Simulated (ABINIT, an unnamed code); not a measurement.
# Li2O (Fm-3m): G0W0 with ABINIT, start to end, part 2 of 3

Aim: the G0W0 gap of Li2O (Fm-3m) on LDA, step by step.

ABINIT 10.8.3.22 (patched build); LDA and many-body steps on it, plane waves. Known limits of the many-body steps: not at the basis limit; coarse k mesh.

So far. Step 2 (Ground state): The gap is indirect, with the least direct gap 0.47 eV higher.

### Step 3. Bands along the symmetry lines

Level of this step: DFT, LDA, plane waves, norm-conserving pseudopotentials (ABINIT).

The cheap functional maps the bands first; the places of the edges decide which points the dearer methods must see.

File run.abi:

```
acell 3*1.0 Angstrom
rprim 
  0.000000000000 2.305000000000 2.305000000000
  2.305000000000 0.000000000000 2.305000000000
  2.305000000000 2.305000000000 0.000000000000
ntypat 2
znucl 3 8
natom 3
typat 1 1 2
xred 
  0.250000000000 0.250000000000 0.250000000000
  0.750000000000 0.750000000000 0.750000000000
  0.000000000000 0.000000000000 0.000000000000
pp_dirpath "pseudos"
pseudos "Li.upf, O.upf"
ecut 36
iscf -2
irdden 1
kptopt 0
nkpt 50
kpt 
  0.00000000 0.00000000 0.00000000
  0.06250000 0.00000000 0.06250000
  0.12500000 0.00000000 0.12500000
  0.18750000 0.00000000 0.18750000
  0.25000000 0.00000000 0.25000000
  0.31250000 0.00000000 0.31250000
  0.37500000 0.00000000 0.37500000
  0.43750000 0.00000000 0.43750000
  0.50000000 0.00000000 0.50000000
  0.51562500 0.03125000 0.51562500
  0.53125000 0.06250000 0.53125000
  0.54687500 0.09375000 0.54687500
  0.56250000 0.12500000 0.56250000
  0.57812500 0.15625000 0.57812500
  0.59375000 0.18750000 0.59375000
  0.60937500 0.21875000 0.60937500
  0.62500000 0.25000000 0.62500000
  0.37500000 0.37500000 0.75000000
  0.32812500 0.32812500 0.65625000
  0.28125000 0.28125000 0.56250000
  0.23437500 0.23437500 0.46875000
  0.18750000 0.18750000 0.37500000
  0.14062500 0.14062500 0.28125000
  0.09375000 0.09375000 0.18750000
  0.04687500 0.04687500 0.09375000
  0.00000000 0.00000000 0.00000000
  0.06250000 0.06250000 0.06250000
  0.12500000 0.12500000 0.12500000
  0.18750000 0.18750000 0.18750000
  0.25000000 0.25000000 0.25000000
  0.31250000 0.31250000 0.31250000
  0.37500000 0.37500000 0.37500000
  0.43750000 0.43750000 0.43750000
  0.50000000 0.50000000 0.50000000
  0.50000000 0.46875000 0.53125000
  0.50000000 0.43750000 0.56250000
  0.50000000 0.40625000 0.59375000
  0.50000000 0.37500000 0.62500000
  0.50000000 0.34375000 0.65625000
  0.50000000 0.31250000 0.68750000
  0.50000000 0.28125000 0.71875000
  0.50000000 0.25000000 0.75000000
  0.50000000 0.21875000 0.71875000
  0.50000000 0.18750000 0.68750000
  0.50000000 0.15625000 0.65625000
  0.50000000 0.12500000 0.62500000
  0.50000000 0.09375000 0.59375000
  0.50000000 0.06250000 0.56250000
  0.50000000 0.03125000 0.53125000
  0.50000000 0.00000000 0.50000000
istwfk *1
nband 13
nbdbuf 2
tolwfr 1e-08
nstep 40
prtwf 0
prtvol 0
indata_prefix "in"
outdata_prefix "out"
tmpdata_prefix "tmp"
```

Run with:

```sh
$ abinit run.abi > log
```

Numbers of over 12 decimals in the logs are rounded to 6 here.

Output:

```text
.Version 10.8.3.22 of ABINIT. v10.8.2 released Aug 2026.

 Symmetries : space group Fm -3 m (#225); Bravais cF (face-center cubic)
[... echo of the input left out ...]
== DATASET  1 ==================================================================
-   mpi_nproc: 1, omp_nthreads: -1 (-1 if OMP is not activated)

--- !DatasetInfo
iteration_state: {dtset: 1, }
dimensions: {natom: 3, nkpt: 50, mband: 13, nsppol: 1, nspinor: 1, nspden: 1, mpw: 1727, }
cutoff_energies: {ecut:  36.0, pawecutdg:  -1.0, }
electrons: {nelect:   1.20000000E+01, charge:   0.00000000E+00, occopt:   1.00000000E+00, tsmear:   1.00000000E-02, }

 Real(R)+Recip(G) space primitive vectors, cartesian coordinates (Bohr,Bohr^-1):
 R(1)=  0.0000000  4.3558187  4.3558187  G(1)= -0.1147890  0.1147890  0.1147890
 R(2)=  4.3558187  0.0000000  4.3558187  G(2)=  0.1147890 -0.1147890  0.1147890
 R(3)=  4.3558187  4.3558187  0.0000000  G(3)=  0.1147890  0.1147890 -0.1147890
 Unit cell volume ucvol=  1.6528726E+02 bohr^3
 Angles (23,13,12)=  6.00000000E+01  6.00000000E+01  6.00000000E+01 degrees

 getcut: wavevector=  0.0000  0.0000  0.0000  ngfft=  36  36  36
         ecut(hartree)=     36.000   => boxcut(ratio)=   2.16372

--- Pseudopotential description ------------------------------------------------
- Li Generated using ONCVPSP code by D. R. Hamann
-  3.00000   3.00000  180309                  znucl, zion, pspdat
12 -1012 1 -1 1944                            pspcod,pspxc,lmax,lloc,mmax
     nproj     2     2     0
  pspatm : epsatm=    2.61415252
         --- l  ekb(1:nproj) -->
             0   -4.854561   -1.448487
             1   -2.179236   -0.444438
 pspatm: atomic psp has been read  and splines computed

- O Generated using ONCVPSP code by D. R. Hamann
-  8.00000   6.00000  201201                  znucl, zion, pspdat
12 -1012 2 -1 926                             pspcod,pspxc,lmax,lloc,mmax
     nproj     2     2     1
  pspatm : epsatm=    6.27558587
         --- l  ekb(1:nproj) -->
             0    6.026028    0.816167
[...]
2   -1.033686
 pspatm: atomic psp has been read  and splines computed

--------------------------------------------------------------------------------

================================================================================
 prteigrs : about to open file out_EIG
 Non-SCF case, kpt    1 (  0.00000  0.00000  0.00000), residuals and eigenvalues=
  1.59E-09  6.11E-09  3.50E-09  1.27E-09  3.05E-09  6.98E-09  4.40E-09  5.55E-10
  1.19E-09  5.06E-09  2.50E-09  9.00E-09  2.28E-09
 -1.5168E+00 -1.5030E+00 -5.3255E-01  2.1147E-02  2.1147E-02  2.1147E-02
  2.1616E-01  4.4960E-01  4.4960E-01  4.4960E-01  7.1287E-01  7.1287E-01
  7.1287E-01
 Non-SCF case, kpt    2 (  0.06250  0.00000  0.06250), residuals and eigenvalues=
  1.40E-09  5.60E-09  3.92E-09  1.45E-09  1.50E-09  9.97E-09  4.67E-10  8.07E-10
  8.69E-09  2.63E-09  9.74E-09  3.84E-09  5.81E-08
[...]
5.71E-09  6.55E-10  1.86E-09  5.66E-09  5.36E-08
[...]
7.5010E-01
[...]
Non-SCF case, kpt   49 (  0.50000  0.03125  0.53125), residuals and eigenvalues=
[...]
8.6572E-01
 Non-SCF case, kpt   50 (  0.50000  0.00000  0.50000), residuals and eigenvalues=
[...]
-1.5114E+00 -1.5069E+00 -5.2318E-01 -3.7414E-02 -3.1476E-02 -3.1476E-02
  1.9903E-01  5.1050E-01  5.1050E-01  5.5866E-01  5.9773E-01  7.5309E-01
  8.7409E-01

--- !ResultsGS
iteration_state: {dtset: 1, }
comment   : Summary of ground state results
lattice_vectors:
- [  0.0000000,   4.3558187,   4.3558187, ]
- [  4.3558187,   0.0000000,   4.3558187, ]
- [  4.3558187,   4.3558187,   0.0000000, ]
lattice_lengths: [   6.16006,    6.16006,    6.16006, ]
lattice_angles: [ 60.000,  60.000,  60.000, ] # degrees, (23, 13, 12)
lattice_volume:   1.6528726E+02
convergence: {deltae:  0.000E+00, res2:  0.000E+00, residm:  9.969E-09, diffor:  0.000E+00, }
etotal    :  -3.08752226E+01
entropy   :   0.00000000E+00
fermie    :   2.11466889E-02
cartesian_stress_tensor: null
pressure_GPa: null
xred      :
- [  2.5000E-01,   2.5000E-01,   2.5000E-01, Li]
- [  7.5000E-01,   7.5000E-01,   7.5000E-01, Li]
- [  0.0000E+00,   0.0000E+00,   0.0000E+00,  O]
cartesian_forces: null
force_length_stats: {min: null, max: null, mean: null, }

 Integrated electronic density in atomic spheres:
 ------------------------------------------------
 Atom  Sphere_radius  Integrated_density
[...]
================================================================================

 ----iterations are completed or convergence reached----

 Mean square residual over all n,k,spin=   32.514E-10; max=  99.688E-10
 reduced coordinates (array xred) for    3 atoms
[...]
0.750000000000      0.750000000000      0.750000000000
       0.000000000000      0.000000000000      0.000000000000

 cartesian coordinates (angstrom) at end:
    1      1.152500     1.152500     1.152500
    2      3.457500     3.457500     3.457500
    3      0.000000     0.000000     0.000000
 length scales=  1.889726125908  1.889726125908  1.889726125908 bohr
              =  1.000000000000  1.000000000000  1.000000000000 angstroms
 prteigrs : about to open file out_EIG
 Eigenvalues (hartree) for nkpt=  50  k points:
 kpt#   1, nband= 13, wtk=  1.00000, kpt=  0.0000  0.0000  0.0000 (reduced coord)
[...]
kpt#   2, nband= 13, wtk=  1.00000, kpt=  0.0625  0.0000  0.0625 (reduced coord)
[...]
kpt#   3, nband= 13, wtk=  1.00000, kpt=  0.1250  0.0000  0.1250 (reduced coord)
[...]
kpt#  49, nband= 13, wtk=  1.00000, kpt=  0.5000  0.0313  0.5313 (reduced coord)
  -1.51131   -1.50691   -0.52316   -0.03734   -0.03220   -0.03152    0.20138    0.50651
   0.51098    0.55819    0.59903    0.75668    0.86572
 kpt#  50, nband= 13, wtk=  1.00000, kpt=  0.5000  0.0000  0.5000 (reduced coord)
  -1.51135   -1.50687   -0.52318   -0.03741   -0.03148   -0.03148    0.19903    0.51050
   0.51050    0.55866    0.59773    0.75309    0.87409

== END DATASET(S) ==============================================================
================================================================================

 -outvars: echo values of variables after computation  --------
            nband          13
             nkpt          50
          spgroup         225
 [... the other variables as echoed above ...]

 Calculation completed.
```

This step gave:

| Property | Result |
| --- | --- |
| gap | 4.840 eV |
| k of the valence top | 0, 0, 0 |
| k of the conduction bottom | 0.5, 0, 0.5 |
| least direct gap | 5.306 eV |

The gap is 4.840 eV, as in the run before at this level.

The electronic bands at the labelled points (eV, zero at the top of the highest filled band; v1 is the highest filled band, c1 the lowest empty one):

```tsv
point	v4	v3	v2	v1	c1	c2	c3	c4
Γ	-15.07	0.00	0.00	0.00	5.31	11.66	11.66	11.66
halfway	-14.94	-1.06	-0.77	-0.77	6.04	12.32	12.32	13.36
X	-14.81	-1.59	-1.43	-1.43	4.84	13.32	13.32	14.63
halfway	-14.81	-1.66	-1.58	-1.35	5.32	12.70	13.24	14.52
U	-14.80	-2.07	-1.52	-1.13	6.43	11.46	13.09	14.21
jump to K	-14.80	-2.07	-1.52	-1.13	6.43	11.46	13.09	14.21
halfway	-14.93	-1.74	-0.81	-0.24	7.04	10.93	12.53	13.59
Γ	-15.07	0.00	0.00	0.00	5.31	11.66	11.66	11.66
halfway	-14.97	-1.57	-0.25	-0.25	6.67	11.54	12.16	12.16
L	-14.85	-2.81	-0.46	-0.46	9.12	9.76	11.84	11.84
halfway	-14.82	-2.50	-1.02	-0.84	7.84	10.14	12.87	13.26
W	-14.80	-1.89	-1.51	-1.51	7.07	10.25	13.97	13.97
halfway	-14.80	-1.67	-1.57	-1.45	5.75	11.92	13.51	14.43
X	-14.81	-1.59	-1.43	-1.43	4.84	13.32	13.32	14.63
```

The electronic bands as a text plot (rows in eV, shown from -8.0 to 10.8 only):

```
   10.4 |                  +++++               ++     +++++++
    9.7 |                                        +++++
    8.9 |                                       +++++
    8.1 |                   ++                 +     ++
    7.3 |                  +  +++            ++        +++++
    6.5 |                 +      ++        ++               +
    5.7 | ++++++++      ++         +++  +++                  ++
    5.0 |+        ++++++              ++                       ++
    4.2 |
    3.4 |
    2.6 |
    1.8 |
    1.0 |
    0.2 |**                      **********
   -0.5 |  *****           ***********   **************
   -1.3 |     ****************** **        **         ***********
   -2.1 |               *********            ***      *******
   -2.9 |                                       ******
   -3.7 |
   -4.5 |
   -5.3 |
   -6.0 |
   -6.8 |
   -7.6 |
         Γ           X  U|K            Γ         L        W     X
```

### Step 4. Empty states on the mesh, 4×4×4 mesh, 85 bands

The sums over transitions need many empty states on a uniform mesh; this step solves for them.

File run.abi:

```
acell 3*1.0 Angstrom
rprim 
  0.000000000000 2.305000000000 2.305000000000
  2.305000000000 0.000000000000 2.305000000000
  2.305000000000 2.305000000000 0.000000000000
ntypat 2
znucl 3 8
natom 3
typat 1 1 2
xred 
  0.250000000000 0.250000000000 0.250000000000
  0.750000000000 0.750000000000 0.750000000000
  0.000000000000 0.000000000000 0.000000000000
pp_dirpath "pseudos"
pseudos "Li.upf, O.upf"
ecut 36
ngkpt 4 4 4
nshiftk 1
shiftk 0 0 0
kptopt 1
chksymbreak 0
iscf -2
irdden 1
istwfk *1
nband 85
nbdbuf 6
tolwfr 1e-09
nstep 60
prtvol 0
indata_prefix "in"
outdata_prefix "out"
tmpdata_prefix "tmp"
```

Run with:

```sh
$ abinit run.abi > log
```

Output:

```text
.Version 10.8.3.22 of ABINIT. v10.8.2 released Aug 2026.

 Symmetries : space group Fm -3 m (#225); Bravais cF (face-center cubic)
[... echo of the input left out ...]
== DATASET  1 ==================================================================
-   mpi_nproc: 1, omp_nthreads: -1 (-1 if OMP is not activated)

--- !DatasetInfo
iteration_state: {dtset: 1, }
dimensions: {natom: 3, nkpt: 8, mband: 85, nsppol: 1, nspinor: 1, nspden: 1, mpw: 1724, }
cutoff_energies: {ecut:  36.0, pawecutdg:  -1.0, }
electrons: {nelect:   1.20000000E+01, charge:   0.00000000E+00, occopt:   1.00000000E+00, tsmear:   1.00000000E-02, }

 Real(R)+Recip(G) space primitive vectors, cartesian coordinates (Bohr,Bohr^-1):
 R(1)=  0.0000000  4.3558187  4.3558187  G(1)= -0.1147890  0.1147890  0.1147890
 R(2)=  4.3558187  0.0000000  4.3558187  G(2)=  0.1147890 -0.1147890  0.1147890
 R(3)=  4.3558187  4.3558187  0.0000000  G(3)=  0.1147890  0.1147890 -0.1147890
 Unit cell volume ucvol=  1.6528726E+02 bohr^3
 Angles (23,13,12)=  6.00000000E+01  6.00000000E+01  6.00000000E+01 degrees

 getcut: wavevector=  0.0000  0.0000  0.0000  ngfft=  36  36  36
         ecut(hartree)=     36.000   => boxcut(ratio)=   2.16372

--- Pseudopotential description ------------------------------------------------
- Li Generated using ONCVPSP code by D. R. Hamann
-  3.00000   3.00000  180309                  znucl, zion, pspdat
12 -1012 1 -1 1944                            pspcod,pspxc,lmax,lloc,mmax
     nproj     2     2     0
  pspatm : epsatm=    2.61415252
         --- l  ekb(1:nproj) -->
             0   -4.854561   -1.448487
             1   -2.179236   -0.444438
 pspatm: atomic psp has been read  and splines computed

- O Generated using ONCVPSP code by D. R. Hamann
-  8.00000   6.00000  201201                  znucl, zion, pspdat
12 -1012 2 -1 926                             pspcod,pspxc,lmax,lloc,mmax
     nproj     2     2     1
  pspatm : epsatm=    6.27558587
         --- l  ekb(1:nproj) -->
             0    6.026028    0.816167
[...]
2   -1.033686
 pspatm: atomic psp has been read  and splines computed

--------------------------------------------------------------------------------

================================================================================
 prteigrs : about to open file out_EIG
 Non-SCF case, kpt    1 (  0.00000  0.00000  0.00000), residuals and eigenvalues=
  5.45E-10  5.29E-10  5.53E-11  5.39E-11  7.82E-11  9.05E-11  9.19E-11  6.02E-11
  7.02E-11  4.81E-10  2.68E-11  1.87E-10  6.49E-10  1.78E-10  4.01E-10  5.69E-11
  3.22E-10  6.43E-10  2.87E-10  2.13E-10  2.30E-10  3.47E-10  9.94E-10  2.99E-10
[...]
6.84E-10  7.65E-07  1.21E-06  2.54E-06  1.36E-05
 -1.5168E+00 -1.5030E+00 -5.3255E-01  2.1147E-02  2.1147E-02  2.1147E-02
  2.1616E-01  4.4960E-01  4.4960E-01  4.4960E-01  7.1287E-01  7.1287E-01
  7.1287E-01  8.0282E-01  8.0282E-01  1.0361E+00  1.0361E+00  1.0361E+00
[...]
4.1830E+00  4.4425E+00  4.4425E+00  4.5288E+00  4.5288E+00  4.5288E+00
  4.5334E+00  4.5334E+00  4.5334E+00  4.5962E+00  4.5962E+00  4.5962E+00
  4.6024E+00
 prteigrs : prtvol=0 or 1, do not print more k-points.

--- !ResultsGS
iteration_state: {dtset: 1, }
comment   : Summary of ground state results
lattice_vectors:
- [  0.0000000,   4.3558187,   4.3558187, ]
- [  4.3558187,   0.0000000,   4.3558187, ]
- [  4.3558187,   4.3558187,   0.0000000, ]
lattice_lengths: [   6.16006,    6.16006,    6.16006, ]
lattice_angles: [ 60.000,  60.000,  60.000, ] # degrees, (23, 13, 12)
lattice_volume:   1.6528726E+02
convergence: {deltae:  0.000E+00, res2:  0.000E+00, residm:  9.944E-10, diffor:  0.000E+00, }
etotal    :  -3.08752226E+01
entropy   :   0.00000000E+00
fermie    :   2.11466889E-02
cartesian_stress_tensor: null
pressure_GPa: null
xred      :
- [  2.5000E-01,   2.5000E-01,   2.5000E-01, Li]
- [  7.5000E-01,   7.5000E-01,   7.5000E-01, Li]
- [  0.0000E+00,   0.0000E+00,   0.0000E+00,  O]
cartesian_forces: null
force_length_stats: {min: null, max: null, mean: null, }

 Integrated electronic density in atomic spheres:
 ------------------------------------------------
 Atom  Sphere_radius  Integrated_density
[...]
================================================================================

 ----iterations are completed or convergence reached----

 Mean square residual over all n,k,spin=   34.772E-11; max=  99.441E-11
 reduced coordinates (array xred) for    3 atoms
[...]
0.750000000000      0.750000000000      0.750000000000
       0.000000000000      0.000000000000      0.000000000000

 cartesian coordinates (angstrom) at end:
    1      1.152500     1.152500     1.152500
    2      3.457500     3.457500     3.457500
    3      0.000000     0.000000     0.000000
 length scales=  1.889726125908  1.889726125908  1.889726125908 bohr
              =  1.000000000000  1.000000000000  1.000000000000 angstroms
 prteigrs : about to open file out_EIG
 Eigenvalues (hartree) for nkpt=   8  k points:
 kpt#   1, nband= 85, wtk=  0.01563, kpt=  0.0000  0.0000  0.0000 (reduced coord)
[...]
3.77646    3.77646    3.86416    3.86416    3.86416    4.15636    4.15636    4.15636
   4.18304    4.44255    4.44255    4.52876    4.52876    4.52876    4.53340    4.53340
   4.53340    4.59619    4.59619    4.59620    4.60237
 prteigrs : prtvol=0 or 1, do not print more k-points.

== END DATASET(S) ==============================================================
================================================================================

 -outvars: echo values of variables after computation  --------
            nband          85
             nkpt           8
          spgroup         225
 [... the other variables as echoed above ...]

 Calculation completed.
```

Numbers from this step:

| Quantity | Value |
| --- | --- |
| gap | 4.840 eV |
| k of the valence top | 0, 0, 0 |
| k of the conduction bottom | 0.5, 0.5, 0 |
| least direct gap | 5.306 eV |
| k points computed | 8 |
| lowest point of the top converged band, above the valence top | 109.9971 eV |

On this mesh the gap is 4.840 eV.

### Step 5. Screening, 4×4×4 mesh, 79 bands, screening to 217.7 eV

The RPA dielectric matrix is built and inverted for each q.

This step: RPA screening on LDA, plane waves, norm-conserving pseudopotentials.

run.abi, as its differences from that of step 4:

```diff
@@ -21,10 +21,11 @@
 chksymbreak 0
-iscf -2
-irdden 1
 istwfk *1
-nband 85
-nbdbuf 6
-tolwfr 1e-09
-nstep 60
-prtvol 0
+occopt 1
+irdwfk 1
+optdriver 3
+nband 79
+ecuteps 8
+inclvkb 2
+awtr 1
+symchi 1
 indata_prefix "in"
```

Run with:

```sh
$ abinit run.abi > log
```

Output:

```text
.Version 10.8.3.22 of ABINIT. v10.8.2 released Aug 2026.

 Symmetries : space group Fm -3 m (#225); Bravais cF (face-center cubic)
[... echo of the input left out ...]
== DATASET  1 ==================================================================
-   mpi_nproc: 1, omp_nthreads: -1 (-1 if OMP is not activated)

--- !DatasetInfo
iteration_state: {dtset: 1, }
dimensions: {natom: 3, nkpt: 8, mband: 79, nsppol: 1, nspinor: 1, nspden: 1, mpw: 1724, }
cutoff_energies: {ecut:  36.0, pawecutdg:  -1.0, }
electrons: {nelect:   1.20000000E+01, charge:   0.00000000E+00, occopt:   1.00000000E+00, tsmear:   1.00000000E-02, }

 SCREENING: Calculation of the susceptibility and dielectric matrices

 Based on a program developped by R.W. Godby, V. Olevano, G. Onida, and L. Reining.
 Incorporated in ABINIT by V. Olevano, G.-M. Rignanese, and M. Torrent.
.Using double precision arithmetic ; gwpc =  8

[... cell and pseudopotentials left out ...]
--------------------------------------------------------------------------------

 ==== K-mesh for the wavefunctions ====
 Number of points in the irreducible wedge :     8
[... list of points left out ...]
 Together with 48 symmetry operations and time-reversal symmetry
 yields    64 points in the full Brillouin Zone.

 ==== Q-mesh for the screening function ====
 Number of points in the irreducible wedge :     8
[... list of points left out ...]
 Together with 48 symmetry operations and time-reversal symmetry
 yields    64 points in the full Brillouin Zone.

 setmesh: FFT mesh size selected  =    24x   24x   24
          total number of points  =        13824

 vcoul_init : cutoff-mode = AUXILIARY_FUNCTION
 q-points for optical limit:   1
     1)      0.000010    0.000020    0.000030

- screening: taking advantage of time-reversal symmetry
- Maximum band index for partially occupied states nbvw = 6
- Remaining bands to be divided among processors   nbcw = 73
- Number of bands treated by each node ~73

 Number of electrons calculated from density =   12.0000; Expected =   12.0000
 average of density, n =  0.072601
 r_s =    1.4870
 omega_plasma =   25.9912 [eV]

 calculating chi0 at frequencies [eV] :
  1    0.000000E+00    0.000000E+00
  2    0.000000E+00    2.599121E+01

--------------------------------------------------------------------------------
  q-point number  1        q = ( 0.000000, 0.000000, 0.000000) [r.l.u.]
--------------------------------------------------------------------------------
[... chi0 elements left out ...]
 For q-point:  0.000010 0.000020 0.000030
  dielectric constant =   2.8265
  dielectric constant without local fields =   3.0944

  Average fulfillment of the sum rule on Im[epsilon] for q-point    1 :     73.62  [%]
[... wings left out ...]
  q-point number  2        q = ( 0.250000, 0.000000, 0.000000) [r.l.u.]
--------------------------------------------------------------------------------
[... chi0 elements left out ...]
  Average fulfillment of the sum rule on Im[epsilon] for q-point    2 :     85.50  [%]

 [... 6 further q-points ...]
```

Numbers from this step:

```yaml
eps_infinity_with_local_fields_on_this_mesh_along_the_program_s_q_direction: 2.826
the_same_without_local_fields: 3.094
plasma_frequency: 25.99 eV
plane_waves_in_the_screening_matrix: 169
```

Local fields lower ε∞ by 9 %. On a Γ-centred mesh this coarse the value itself is usually too large, while a short band sum pulls it down.

(Part 2 of 3 ends here.)

[Paths, hosts, dates, memory and timing lines, banners, echoed tables and standing remarks are left out of the program output.]

[Logs are printed without paths, hosts, clocks, repeated set-up lines and the standing remarks that a program may print on its own settings, such as how far it seeks lower states.]

[Runs of the session that timed out or met a known fault of the program may be left out.]

[Hosts, paths, dates, database ids (printed as entryN), source tags and the programs' standing remarks are cut or masked in the printed files.]

[G0W0 gaps are taken among the corrected bands and points alone; a level outside them can change the order at an edge.]

[Where the unnamed code stands beside ABINIT at settings called matched, ABINIT's density can come from a denser mesh and the files from another edition; pairs whose starting gaps differed by over 0.03 eV were left out, so agreement reads better than it is.]
